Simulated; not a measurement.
## V_Be (site 2) (0) in a 72-atom cell of BeH2 (Ibam)

Wanted: the geometry of V_Be (site 2) at charge 0 in BeH2 (Ibam), and the states that it brings. We take a cell of 72 host atoms with 1 Be taken out.

Calculated with an electronic-structure code; plane-wave PAW DFT, PBEsol; relaxation and single points of a defect supercell.

**1. The structure**

The cell holds 71 atoms: 23 Be and 48 H. Its edges and angles: a = 11.555 Å, b = 8.530 Å, c = 9.625 Å, α = 78.8°, β = 46.4°, γ = 54.8°. It derives from BeH2 (space group Ibam). Nearest the centre at fractional (0.125, 0.625, 0.875): H27 at 1.44 Å, H32 at 1.44 Å, H64 at 1.44 Å, H36 at 1.44 Å, Be19 at 2.44 Å, Be9 at 2.44 Å, Be12 at 2.44 Å, Be20 at 2.44 Å.

The host's dielectric constants go in as inputs: (3.63, 3.74, 3.59) for the electrons alone, (4.37, 5.16, 5.26) with the ions, from a response run on this crystal (DFPT, PBEsol) at that run's own cell.

The cell's shortest repeat is 8.0 Å.

**2. Relaxation, PBEsol**

Each atom starts 0.05 Å or so off its site in a random direction: a symmetric start keeps its symmetry, and would miss off-centre moves and Jahn–Teller distortions. Forces are taken at one point at (¼, ¼, ¼).

Input file q0.relax/input.yaml:

```yaml
crystal:
  lattice:
    - [0.0, 8.75735955, 7.53777216]
    - [3.99332615, 0.0, 7.53777216]
    - [3.99332615, 8.75735955, 0.0]
  atoms:
    - { symbol: Be, position: [0.125, 0.625, 0.375] }
    - { symbol: Be, position: [0.375, 0.875, 0.625] }
    - { symbol: Be, position: [0.625, 0.125, 0.875] }
    - { symbol: Be, position: [0.875, 0.375, 0.125] }
    - { symbol: Be, position: [0.375, 0.875, 0.125] }
    - { symbol: Be, position: [0.625, 0.125, 0.375] }
    - { symbol: Be, position: [0.875, 0.375, 0.625] }
    - { symbol: Be, position: [0.02468412, 0.47531588, 0.64340939] }
    - { symbol: Be, position: [0.27468412, 0.72531588, 0.89340939] }
    - { symbol: Be, position: [0.52468412, 0.97531588, 0.14340939] }
    - { symbol: Be, position: [0.77468412, 0.22531588, 0.39340939] }
    - { symbol: Be, position: [0.14340939, 0.35659061, 0.02468412] }
    - { symbol: Be, position: [0.39340939, 0.60659061, 0.27468412] }
    - { symbol: Be, position: [0.64340939, 0.85659061, 0.52468412] }
    - { symbol: Be, position: [0.89340939, 0.10659061, 0.77468412] }
    - { symbol: Be, position: [0.10659061, 0.89340939, 0.22531588] }
    - { symbol: Be, position: [0.35659061, 0.14340939, 0.47531588] }
    - { symbol: Be, position: [0.60659061, 0.39340939, 0.72531588] }
    - { symbol: Be, position: [0.85659061, 0.64340939, 0.97531588] }
    - { symbol: Be, position: [0.22531588, 0.77468412, 0.60659061] }
    - { symbol: Be, position: [0.47531588, 0.02468412, 0.85659061] }
    - { symbol: Be, position: [0.72531588, 0.27468412, 0.10659061] }
    - { symbol: Be, position: [0.97531588, 0.52468412, 0.35659061] }
    - { symbol: H, position: [0.16190418, 0.99209117, 0.24854513] }
    - { symbol: H, position: [0.41190418, 0.24209117, 0.49854513] }
    - { symbol: H, position: [0.66190418, 0.49209117, 0.74854513] }
    - { symbol: H, position: [0.91190418, 0.74209117, 0.99854513] }
    - { symbol: H, position: [0.00790883, 0.83809582, 0.40254049] }
    - { symbol: H, position: [0.25790883, 0.08809582, 0.65254049] }
    - { symbol: H, position: [0.50790883, 0.33809582, 0.90254049] }
    - { symbol: H, position: [0.75790883, 0.58809582, 0.15254049] }
    - { symbol: H, position: [0.24854513, 0.59745951, 0.66190418] }
    - { symbol: H, position: [0.49854513, 0.84745951, 0.91190418] }
    - { symbol: H, position: [0.74854513, 0.09745951, 0.16190418] }
    - { symbol: H, position: [0.99854513, 0.34745951, 0.41190418] }
    - { symbol: H, position: [0.09745951, 0.74854513, 0.99209117] }
    - { symbol: H, position: [0.34745951, 0.99854513, 0.24209117] }
    - { symbol: H, position: [0.59745951, 0.24854513, 0.49209117] }
    - { symbol: H, position: [0.84745951, 0.49854513, 0.74209117] }
    - { symbol: H, position: [0.21958051, 0.78041949, 0.46069034] }
    - { symbol: H, position: [0.46958051, 0.03041949, 0.71069034] }
    - { symbol: H, position: [0.71958051, 0.28041949, 0.96069034] }
    - { symbol: H, position: [0.96958051, 0.53041949, 0.21069034] }
    - { symbol: H, position: [0.21069034, 0.28930966, 0.46958051] }
    - { symbol: H, position: [0.46069034, 0.53930966, 0.71958051] }
    - { symbol: H, position: [0.71069034, 0.78930966, 0.96958051] }
    - { symbol: H, position: [0.96069034, 0.03930966, 0.21958051] }
    - { symbol: H, position: [0.03041949, 0.46958051, 0.78930966] }
    - { symbol: H, position: [0.28041949, 0.71958051, 0.03930966] }
    - { symbol: H, position: [0.53041949, 0.96958051, 0.28930966] }
    - { symbol: H, position: [0.78041949, 0.21958051, 0.53930966] }
    - { symbol: H, position: [0.03930966, 0.96069034, 0.78041949] }
    - { symbol: H, position: [0.28930966, 0.21069034, 0.03041949] }
    - { symbol: H, position: [0.53930966, 0.46069034, 0.28041949] }
    - { symbol: H, position: [0.78930966, 0.71069034, 0.53041949] }
    - { symbol: H, position: [0.15254049, 0.50145487, 0.25790883] }
    - { symbol: H, position: [0.40254049, 0.75145487, 0.50790883] }
    - { symbol: H, position: [0.65254049, 0.00145487, 0.75790883] }
    - { symbol: H, position: [0.90254049, 0.25145487, 0.00790883] }
    - { symbol: H, position: [0.00145487, 0.65254049, 0.58809582] }
    - { symbol: H, position: [0.25145487, 0.90254049, 0.83809582] }
    - { symbol: H, position: [0.50145487, 0.15254049, 0.08809582] }
    - { symbol: H, position: [0.75145487, 0.40254049, 0.33809582] }
    - { symbol: H, position: [0.24209117, 0.41190418, 0.84745951] }
    - { symbol: H, position: [0.49209117, 0.66190418, 0.09745951] }
    - { symbol: H, position: [0.74209117, 0.91190418, 0.34745951] }
    - { symbol: H, position: [0.99209117, 0.16190418, 0.59745951] }
    - { symbol: H, position: [0.08809582, 0.25790883, 0.00145487] }
    - { symbol: H, position: [0.33809582, 0.50790883, 0.25145487] }
    - { symbol: H, position: [0.58809582, 0.75790883, 0.50145487] }
    - { symbol: H, position: [0.83809582, 0.00790883, 0.75145487] }
  host:
    repeats: [1, 1, 1]
    atoms:
      - { symbol: Be, position: [0.125, 0.625, 0.375] }
      - { symbol: Be, position: [0.375, 0.875, 0.625] }
      # ... 70 more atoms of the perfect host
basis:
  ecutwfc: 420
  xc_grid: 2
hamiltonian:
  xc: pbesol
kpoints:
  mp_grid: { grid: [1, 1, 1], shift: [0.25, 0.25, 0.25] }
scf:
  occupations: { method: fixed }
  max_iter: 100
output:
  forces: true
  charged_corrections:
    epsilon: [3.63, 3.74, 3.59]
    static_epsilon: [4.37, 5.16, 5.26]
    defect_position: [0.125, 0.625, 0.875]
relax:
  f_tol: 0.02
  max_steps: 80
  random_displacement: { amplitude: 0.05, seed: 6063 }
checkpoint:
  write: "../q0.relax.run"
  compress: false
  write_wavefunctions: true
  write_every: 100000
```

Started as:

```console
dft run input.yaml --threads 4 --pin off --max-ram 7536MiB --backend cpu --events-out ev --progress --plain --runs-dir out
```

Numbers of over 12 decimals in the logs are rounded to 6 here.

Log:

```text
[... repeated set-up lines and file paths are left out, and long positions are rounded to six places ...]
Engine: dft, aarch64-unknown-linux-gnu
Pseudopotentials: kind: paw
Pseudopotential: Be, paw, valence charge 2, recommended cutoff 420 eV (normal), Be.paw
Pseudopotential: H, paw, valence charge 1, recommended cutoff 420 eV (normal), H.paw
Functional definition: PBEsol
  exchange = pbesol_x
  correlation = pbesol_c
Crystal: 71 atoms, lattice volume = 527.207 Å³
Basis set: ecut = 420 eV, 10305 PW (Γ), exchange–correlation on 160×120×144 points (8 copies of the dense FFT grid, shifted against one another)
Bands: 118, of which v1, the nominal top of the filled ones, is band 47 counted from 1 (46 counted from 0)
Symmetry: 1 space group operations
k-points: 1
Non-local potential: Be, projectors of the file, l = 0: 2, l = 1: 2, l = 2: 1
Non-local potential: H, projectors of the file, l = 0: 2, l = 1: 1
PAW form: soft (Blöchl's): semilocal exchange-correlation on the pseudo side does not see the compensation charge
PAW frozen core: Be, regenerated for the run's functional, and the local potential with it (the file was generated under x = pbe(κ = 0.804, μ = 0.219515), c = pbe(β = 0.066725))
PAW one-centre angular grid: Be, 110 points (default); XC on 64 Gauss nodes
PAW one-centre angular grid: H, 110 points (default); XC on 64 Gauss nodes
Initial density: superposition of atomic densities (neutral atoms: chi_scale 0, normalization atom), corrected by the library's trained network
Initial wavefunctions: pseudopotential atomic-orbital guess
Functional: x = pbesol(κ = 0.804, μ = 0.123457), c = pbesol(β = 0.046)
SCF iter   1: F=—  HF=-2824.288668 eV  |F-HF|=—  |Δ(HF+E_count)|=         —  Δρ=1.68e-2  dr2=2.90e0  ethr=1.77e-3  ⟨swp⟩=6.0  Hψ=475  notcnv=0  defer=66
preconditioner: auto → Resta (q_TF=auto, 2.047 Å⁻¹)  ε∞=2.7  [insulator: Δε(μ)=0.085 eV  Ē_g=12.065 eV  n_scr=78 (ndim 8)  ℏωp=15.7 eV  f_vac=0.000  ε∞_Penn≈2.7]
SCF iter   2: F=—  HF=-2825.083218 eV  |F-HF|=—  |Δ(HF+E_count)|=   7.95e-1  Δρ=2.73e-2  dr2=8.80e0  ethr=1.77e-3  ⟨swp⟩=2.0  Hψ=134  notcnv=0  defer=65  recentre
SCF iter   3: F=—  HF=-2824.385846 eV  |F-HF|=—  |Δ(HF+E_count)|=   6.97e-1  Δρ=2.00e-2  dr2=4.69e0  ethr=1.77e-3  ⟨swp⟩=2.0  Hψ=130  notcnv=0  defer=69
SCF iter   4: F=—  HF=-2824.051522 eV  |F-HF|=—  |Δ(HF+E_count)|=   3.34e-1  Δρ=1.54e-2  dr2=2.73e0  ethr=1.77e-3  ⟨swp⟩=1.0  Hψ=53  notcnv=0  defer=65
SCF iter   5: F=—  HF=-2824.493689 eV  |F-HF|=—  |Δ(HF+E_count)|=   4.42e-1  Δρ=2.26e-2  dr2=5.99e0  ethr=1.77e-3  ⟨swp⟩=2.0  Hψ=57  notcnv=0  defer=65
SCF iter   6: F=—  HF=-2824.742303 eV  |F-HF|=—  |Δ(HF+E_count)|=   2.49e-1  Δρ=2.45e-2  dr2=7.29e0  ethr=1.77e-3  ⟨swp⟩=2.0  Hψ=128  notcnv=0  defer=65
SCF iter   7: F=—  HF=-2824.217344 eV  |F-HF|=—  |Δ(HF+E_count)|=   5.25e-1  Δρ=1.77e-2  dr2=3.72e0  ethr=1.77e-3  ⟨swp⟩=2.0  Hψ=54  notcnv=0  defer=65
SCF iter   8: F=—  HF=-2824.185038 eV  |F-HF|=—  |Δ(HF+E_count)|=   3.23e-2  Δρ=1.84e-2  dr2=4.07e0  ethr=1.77e-3  ⟨swp⟩=2.0  Hψ=57  notcnv=0  defer=65
SCF iter   9: F=—  HF=-2824.087643 eV  |F-HF|=—  |Δ(HF+E_count)|=   9.74e-2  Δρ=1.81e-2  dr2=3.96e0  ethr=1.77e-3  ⟨swp⟩=1.0  Hψ=126  notcnv=0  defer=65
SCF iter  10: F=—  HF=-2824.032154 eV  |F-HF|=—  |Δ(HF+E_count)|=   5.55e-2  Δρ=1.33e-2  dr2=2.21e0  ethr=1.77e-3  ⟨swp⟩=1.0  Hψ=53  notcnv=0  defer=65
SCF iter  11: F=—  HF=-2823.986331 eV  |F-HF|=—  |Δ(HF+E_count)|=   4.58e-2  Δρ=1.29e-2  dr2=2.05e0  ethr=1.77e-3  ⟨swp⟩=1.0  Hψ=53  notcnv=0  defer=65
SCF iter  12: F=—  HF=-2823.996290 eV  |F-HF|=—  |Δ(HF+E_count)|=   9.96e-3  Δρ=1.21e-2  dr2=1.75e0  ethr=1.77e-3  ⟨swp⟩=1.0  Hψ=53  notcnv=0  defer=65
SCF iter  13: F=—  HF=-2823.969805 eV  |F-HF|=—  |Δ(HF+E_count)|=   2.65e-2  Δρ=4.71e-3  dr2=2.58e-1  ethr=1.77e-3  ⟨swp⟩=1.0  Hψ=53  notcnv=0  defer=65
SCF iter  14: F=—  HF=-2824.000675 eV  |F-HF|=—  |Δ(HF+E_count)|=   3.09e-2  Δρ=1.32e-2  dr2=2.09e0  ethr=2.75e-4  ⟨swp⟩=1.0  Hψ=53  notcnv=0  defer=65  recentre
SCF iter  15: F=—  HF=-2823.968807 eV  |F-HF|=—  |Δ(HF+E_count)|=   3.19e-2  Δρ=5.90e-3  dr2=4.18e-1  ethr=2.75e-4  ⟨swp⟩=1.0  Hψ=126  notcnv=0  defer=65
SCF iter  16: F=—  HF=-2823.971000 eV  |F-HF|=—  |Δ(HF+E_count)|=   2.19e-3  Δρ=9.07e-3  dr2=9.94e-1  ethr=2.75e-4  ⟨swp⟩=1.0  Hψ=53  notcnv=0  defer=65  recentre
SCF iter  17: F=—  HF=-2823.964532 eV  |F-HF|=—  |Δ(HF+E_count)|=   6.47e-3  Δρ=1.40e-3  dr2=2.39e-2  ethr=2.75e-4  ⟨swp⟩=1.0  Hψ=53  notcnv=0  defer=65
SCF iter  18: F=—  HF=-2823.964683 eV  |F-HF|=—  |Δ(HF+E_count)|=   1.51e-4  Δρ=2.95e-3  dr2=1.06e-1  ethr=2.54e-5  ⟨swp⟩=1.0  Hψ=53  notcnv=0  defer=65
SCF iter  19: F=—  HF=-2823.963961 eV  |F-HF|=—  |Δ(HF+E_count)|=   7.22e-4  Δρ=3.67e-4  dr2=1.61e-3  ethr=2.54e-5  ⟨swp⟩=1.0  Hψ=53  notcnv=0  defer=65
SCF iter  20: F=—  HF=-2823.963975 eV  |F-HF|=—  |Δ(HF+E_count)|=   1.38e-5  Δρ=2.22e-4  dr2=5.76e-4  ethr=1.71e-6  ⟨swp⟩=1.0  Hψ=53  notcnv=0  defer=65
SCF iter  21: F=—  HF=-2823.963964 eV  |F-HF|=—  |Δ(HF+E_count)|=   1.13e-5  Δρ=8.05e-5  dr2=7.50e-5  ethr=6.13e-7  ⟨swp⟩=1.0  Hψ=53  notcnv=0  defer=65
SCF iter  22: F=-2823.963956 eV  HF=-2823.963961 eV  |F-HF|=5.01e-6  |Δ(HF+E_count)|=   2.79e-6  Δρ=2.27e-5  dr2=6.13e-6  ethr=1.06e-8  ⟨swp⟩=2.0  Hψ=220  notcnv=0
SCF 1 converged in 22 iterations: F = -2823.963956 eV  dr2 = 6.13e-6
  greatest PAW one-centre occupation: 0.398 electrons in one spin orbital (limit 2), on the Be atom at site 8 (counted from 0), in its partial waves of l = 0
relax step   1: F+E_penalty+E_count = -2823.96395572 eV  Δ(F+E_penalty+E_count) = +0.000e0 eV  max|allowed force component| = 1.333e0 eV/Å  Δτ_max = 0.0000 Å  (22 SCF iters, dr2 threshold 1.00e-5 eV, accepted)
[... the SCF cycles and remarks between the steps are left out from here to the last step ...]
relax step   2: F+E_penalty+E_count = -2824.87168357 eV  Δ(F+E_penalty+E_count) = -9.077e-1 eV  max|allowed force component| = 6.469e-1 eV/Å  Δτ_max = 0.1930 Å  (11 SCF iters, dr2 threshold 1.00e-4 eV, accepted)
relax step   3: F+E_penalty+E_count = -2825.52739710 eV  Δ(F+E_penalty+E_count) = -6.557e-1 eV  max|allowed force component| = 8.875e-1 eV/Å  Δτ_max = 0.1977 Å  (9 SCF iters, dr2 threshold 2.62e-5 eV, accepted)
relax step   4: F+E_penalty+E_count = -2826.03687931 eV  Δ(F+E_penalty+E_count) = -5.095e-1 eV  max|allowed force component| = 7.996e-1 eV/Å  Δτ_max = 0.1950 Å  (6 SCF iters, dr2 threshold 1.00e-4 eV, accepted)
relax step   5: F+E_penalty+E_count = -2826.56181310 eV  Δ(F+E_penalty+E_count) = -5.249e-1 eV  max|allowed force component| = 1.285e0 eV/Å  Δτ_max = 0.1950 Å  (5 SCF iters, dr2 threshold 1.00e-4 eV, accepted)
[...]
relax step  14: F+E_penalty+E_count = -2829.51635843 eV  Δ(F+E_penalty+E_count) = -3.788e-2 eV  max|allowed force component| = 5.193e-1 eV/Å  Δτ_max = 0.1918 Å  (5 SCF iters, dr2 threshold 6.54e-6 eV, accepted)
relax step  15: F+E_penalty+E_count = -2829.55832455 eV  Δ(F+E_penalty+E_count) = -4.197e-2 eV  max|allowed force component| = 7.093e-1 eV/Å  Δτ_max = 0.2000 Å  (4 SCF iters, dr2 threshold 7.71e-5 eV, accepted)
relax step  16: F+E_penalty+E_count = -2829.59758649 eV  Δ(F+E_penalty+E_count) = -3.926e-2 eV  max|allowed force component| = 6.717e-1 eV/Å  Δτ_max = 0.1942 Å  (4 SCF iters, dr2 threshold 1.00e-4 eV, accepted)
relax step  17: F+E_penalty+E_count = -2829.64598032 eV  Δ(F+E_penalty+E_count) = -4.839e-2 eV  max|allowed force component| = 3.035e-1 eV/Å  Δτ_max = 0.1754 Å  (4 SCF iters, dr2 threshold 1.00e-4 eV, accepted)
relax step  18: F+E_penalty+E_count = -2829.67120538 eV  Δ(F+E_penalty+E_count) = -2.523e-2 eV  max|allowed force component| = 2.198e-1 eV/Å  Δτ_max = 0.1146 Å  (4 SCF iters, dr2 threshold 1.88e-5 eV, accepted)
relax step  19: F+E_penalty+E_count = -2829.68302333 eV  Δ(F+E_penalty+E_count) = -1.182e-2 eV  max|allowed force component| = 5.701e-2 eV/Å  Δτ_max = 0.0988 Å  (4 SCF iters, dr2 threshold 9.87e-6 eV, accepted)
relax step  20: F+E_penalty+E_count = -2829.68581186 eV  Δ(F+E_penalty+E_count) = -2.789e-3 eV  max|allowed force component| = 2.064e-1 eV/Å  Δτ_max = 0.0685 Å  (6 SCF iters, accepted)
relax step  21: F+E_penalty+E_count = -2829.68917473 eV  Δ(F+E_penalty+E_count) = -3.363e-3 eV  max|allowed force component| = 8.457e-2 eV/Å  Δτ_max = 0.0147 Å  (3 SCF iters, dr2 threshold 2.86e-6 eV, accepted)
relax step  22: F+E_penalty+E_count = -2829.68324273 eV  Δ(F+E_penalty+E_count) = +5.932e-3 eV  max|allowed force component| = 1.470e-1 eV/Å  Δτ_max = 0.2000 Å  (5 SCF iters, dr2 threshold 1.20e-6 eV, rejected (line search))
relax step  23: F+E_penalty+E_count = -2829.69386056 eV  Δ(F+E_penalty+E_count) = -4.686e-3 eV  max|allowed force component| = 3.963e-2 eV/Å  Δτ_max = 0.0975 Å  (6 SCF iters, accepted)
relax step  24: F+E_penalty+E_count = -2829.69575284 eV  Δ(F+E_penalty+E_count) = -1.892e-3 eV  max|allowed force component| = 1.216e-1 eV/Å  Δτ_max = 0.1000 Å  (6 SCF iters, accepted)
relax step  25: F+E_penalty+E_count = -2829.69814336 eV  Δ(F+E_penalty+E_count) = -2.391e-3 eV  max|allowed force component| = 5.269e-2 eV/Å  Δτ_max = 0.0347 Å  (4 SCF iters, dr2 threshold 3.25e-6 eV, accepted)
relax step  26: F+E_penalty+E_count = -2829.69842457 eV  Δ(F+E_penalty+E_count) = -2.812e-4 eV  max|allowed force component| = 3.513e-2 eV/Å  Δτ_max = 0.0852 Å  (5 SCF iters, dr2 threshold 5.21e-7 eV, accepted)
relax step  27: F+E_penalty+E_count = -2829.69985727 eV  Δ(F+E_penalty+E_count) = -1.433e-3 eV  max|allowed force component| = 4.764e-2 eV/Å  Δτ_max = 0.0216 Å  (5 SCF iters, accepted)
relax step  28: F+E_penalty+E_count = -2829.70019367 eV  Δ(F+E_penalty+E_count) = -3.364e-4 eV  max|allowed force component| = 3.189e-2 eV/Å  Δτ_max = 0.0202 Å  (4 SCF iters, dr2 threshold 1.01e-6 eV, accepted)
relax step  29: F+E_penalty+E_count = -2829.69997633 eV  Δ(F+E_penalty+E_count) = +2.173e-4 eV  max|allowed force component| = 4.125e-2 eV/Å  Δτ_max = 0.0141 Å  (4 SCF iters, dr2 threshold 4.56e-7 eV, rejected (line search))
SCF iter   1: F=—  HF=-2829.700639 eV  |F-HF|=—  |Δ(HF+E_count)|=         —  Δρ=4.22e-4  dr2=6.13e-4  ethr=6.68e-6  ⟨swp⟩=5.0  Hψ=212  notcnv=0  defer=69
SCF iter   2: F=—  HF=-2829.700537 eV  |F-HF|=—  |Δ(HF+E_count)|=   1.02e-4  Δρ=2.13e-4  dr2=1.48e-4  ethr=6.52e-7  ⟨swp⟩=1.0  Hψ=126  notcnv=0  defer=69
SCF iter   3: F=—  HF=-2829.700503 eV  |F-HF|=—  |Δ(HF+E_count)|=   3.39e-5  Δρ=1.32e-5  dr2=9.17e-7  ethr=1.58e-7  ⟨swp⟩=3.0  Hψ=103  notcnv=0  defer=62
SCF iter   4: F=—  HF=-2829.700515 eV  |F-HF|=—  |Δ(HF+E_count)|=   1.21e-5  Δρ=3.43e-6  dr2=7.43e-8  ethr=1.06e-10  ⟨swp⟩=4.0  Hψ=259  notcnv=0
SCF iter   5: F=-2829.700516 eV  HF=-2829.700516 eV  |F-HF|=1.40e-9  |Δ(HF+E_count)|=   4.90e-8  Δρ=5.54e-7  dr2=2.84e-9  ethr=7.90e-11  ⟨swp⟩=1.0  Hψ=225  notcnv=0
SCF 30 converged in 5 iterations: F = -2829.700516 eV  dr2 = 2.84e-9
relax step  30: F+E_penalty+E_count = -2829.70051553 eV  Δ(F+E_penalty+E_count) = -3.219e-4 eV  max|allowed force component| = 3.838e-3 eV/Å  Δτ_max = 0.0069 Å  (5 SCF iters, accepted)
NSCF: frozen V_eff on 1 k-points
the band table was solved once a step of the walk had ended and its energy, with any forces and stress, was formed, with the checks that follow a solve (787 applications of the Hamiltonian). They found nothing against the state; [...]
SCF converged after 5 iterations
Free energy (F): -2829.700516 eV
Harris-Foulkes:  -2829.700516 eV  (|F-HF|=1.40e-9)
Internal energy: -2829.700516 eV  (E = F + TS)
E sigma→0 (E₀):  -2829.700516 eV
Fermi energy:    -0.959650 eV
--- Per-component energies (eV) ---
  E_band       = -340.792587
  E_kinetic    = 1109.127542
  E_local      = -1044.241493  (includes V_loc(G=0)·N_el)
  E_nonlocal   = 179.321748
  E_hartree    = 244.758335
  E_xc         = -860.986490
  E_vxc        = -1012.068361  (∫ρ·V_xc dr)
  E_paw        = -1340.632086  (= ΣΔE_a)
  E_vpaw       = -62.387522  (= ΣTr[D̂ρ^β])
  E_aug_tail   = -0.061135  (compensation charges beyond the density's cutoff)
  E_ewald      = -1117.206157
  E_core_change = 0.219221  (= ΣΔE_core)
  E_smearing   = -0.000000  (= −TS)
  E_closure    = 0.000000  (closes the sum)
  Σ components = -2829.700516   (vs F -2829.700516, Δ=0.00e0)
--- Forces (eV/Å), atoms counted from 1 ---
  atom   1  Be    -0.00002924     0.00027833    -0.00077424
  atom   2  Be    -0.00019973    -0.00380042     0.00269885
  [... 6 atoms left out ...]
  atom   9  Be    -0.00008064     0.00383837    -0.00337872
  [... 2 atoms left out ...]
  atom  12  Be    -0.00077834    -0.00132181    -0.00110508
  [... 6 atoms left out ...]
  atom  19  Be     0.00004422     0.00035270    -0.00056414
  atom  20  Be    -0.00048747    -0.00103265     0.00036045
  [... 6 atoms left out ...]
  atom  27  H     -0.00018551     0.00004038     0.00069945
  [... 4 atoms left out ...]
  atom  32  H     -0.00067006    -0.00042765     0.00184050
  [... 3 atoms left out ...]
  atom  36  H      0.00156852     0.00014529     0.00034318
  [... 6 atoms left out ...]
  atom  43  H      0.00083356     0.00028472    -0.00005291
  [... 1 atom left out ...]
  atom  45  H     -0.00035447     0.00015150    -0.00104874
  [... 18 atoms left out ...]
  atom  64  H      0.00185451     0.00061527     0.00186346
  [... 7 atoms left out ...]
  max |Σ_I F_I| component: 1.36e-5 eV/Å
--- Band table (eV) ---
  k-point 0: bands = ["-8.1595", "-7.2408", "-6.8856", "-6.7571", [... 110 left out ...] "12.1277", "12.3036", "12.4096", "12.4659"]
--- Relaxed structure (30 steps of the walk, 28 accepted, 0 SCFs on fresh bases) ---
  F+E_penalty+E_count = -2829.70051553 eV   max|allowed force component| = 3.838e-3 eV/Å
  atoms:
    - { symbol: Be, position: [0.119916, 0.629751, 0.368329] }
    - { symbol: Be, position: [0.358596, 0.864393, 0.633402] }
    [... 6 atoms left out ...]
    - { symbol: Be, position: [0.279747, 0.728014, 0.896116] }
    [... 2 atoms left out ...]
    - { symbol: Be, position: [0.147628, 0.346499, 0.028210] }
    [... 6 atoms left out ...]
    - { symbol: Be, position: [0.915144, 0.642638, 0.905761] }
    - { symbol: Be, position: [0.155022, 0.786145, 0.666431] }
    [... 6 atoms left out ...]
    - { symbol: H, position: [1.056698, 0.692721, 0.809635] }
    [... 4 atoms left out ...]
    - { symbol: H, position: [0.234308, 0.430009, 0.873155] }
    [... 3 atoms left out ...]
    - { symbol: H, position: [0.127318, 0.710286, 0.979501] }
    [... 6 atoms left out ...]
    - { symbol: H, position: [0.963050, 0.515096, 0.218661] }
    [... 1 atom left out ...]
    - { symbol: H, position: [0.471731, 0.554551, 0.709932] }
    [... 18 atoms left out ...]
    - { symbol: H, position: [0.187580, 0.562570, 0.933252] }
    [... 7 atoms left out ...]
```

The job ended after 66 s (4 threads of Arm Neoverse V1, shared host; peak memory 0.74 GiB).

(Continued in part 2 of 2.)

[Logs are printed without paths, hosts, clocks, repeated set-up lines and the standing remarks that a program may print on its own settings, such as how far it seeks lower states.]

[Hosts, paths, dates, database ids (printed as entryN), source tags and the programs' standing remarks are cut or masked in the printed files.]

[A defect's name tells the site on which it was built; relaxed atoms can leave that site.]

[For some hosts the program warned that the k-mesh of the response run may be too coarse for force constants and the static dielectric constant; such warnings are not shown here.]
